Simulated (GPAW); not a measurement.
Mg2Si (Fm-3m), treated twice.

```xyz
3
Lattice="0.0000 3.1750 3.1750 3.1750 0.0000 3.1750 3.1750 3.1750 0.0000" Properties=species:S:1:pos:R:3 pbc="T T T"
Mg    1.5875    1.5875    1.5875
Mg    4.7625    4.7625    4.7625
Si    0.0000    0.0000    0.0000
```

The cell and positions come from the Crystallography Open Database and are kept as given unless a step says otherwise.

The first (GPAW, G0W0 on PBE, PAW, 4×4×4 mesh, 267 bands, screening to 150 eV, Godby-Needs plasmon pole) moved the gap on the mesh from 0.20 eV to 0.60 eV.

**Question.** What gap does the second give (GPAW, G0W0 on PBE, PAW, 4×4×4 mesh, 267 bands, screening to 150 eV, full frequency, Hilbert transform)?

0.63 eV, that is +0.03 eV from the first. These two treatments agree here; that need not hold for other pole counts or grids.

These stock PAW sets were not made for GW.

In the G0W0 run levels were corrected at 2 k points alone, so a gap called «on the mesh» is the least over those, and an edge elsewhere would be missed.

Measured cost of this study's runs, whether or not they are used above (GPAW, PBE, Mg2Si, 3 atoms, k-mesh 4×4×4, cutoff 450 eV), all on 4 MPI ranks of Arm Neoverse N1, shared host:

| run | bands | screening cutoff | frequencies | wall time |
| --- | --- | --- | --- | --- |
| states at fixed density | 277 | – | – | 16 s |
| G0W0 | 267 | 150 eV | plasmon pole | 2.9 min |
| G0W0 | 267 | 150 eV | full frequency | 7.9 min |

Each time is that of one step. Some steps read the files of earlier runs, which need not all be listed here.

[Paths, hosts, dates, memory and timing lines, banners, echoed tables and standing remarks are left out of the program output.]

[Logs are printed without paths, hosts, clocks, repeated set-up lines and the standing remarks that a program may print on its own settings, such as how far it seeks lower states.]

[Runs of the session that timed out or met a known fault of the program may be left out.]

[Hosts, paths, dates, database ids (printed as entryN), source tags and the programs' standing remarks are cut or masked in the printed files.]
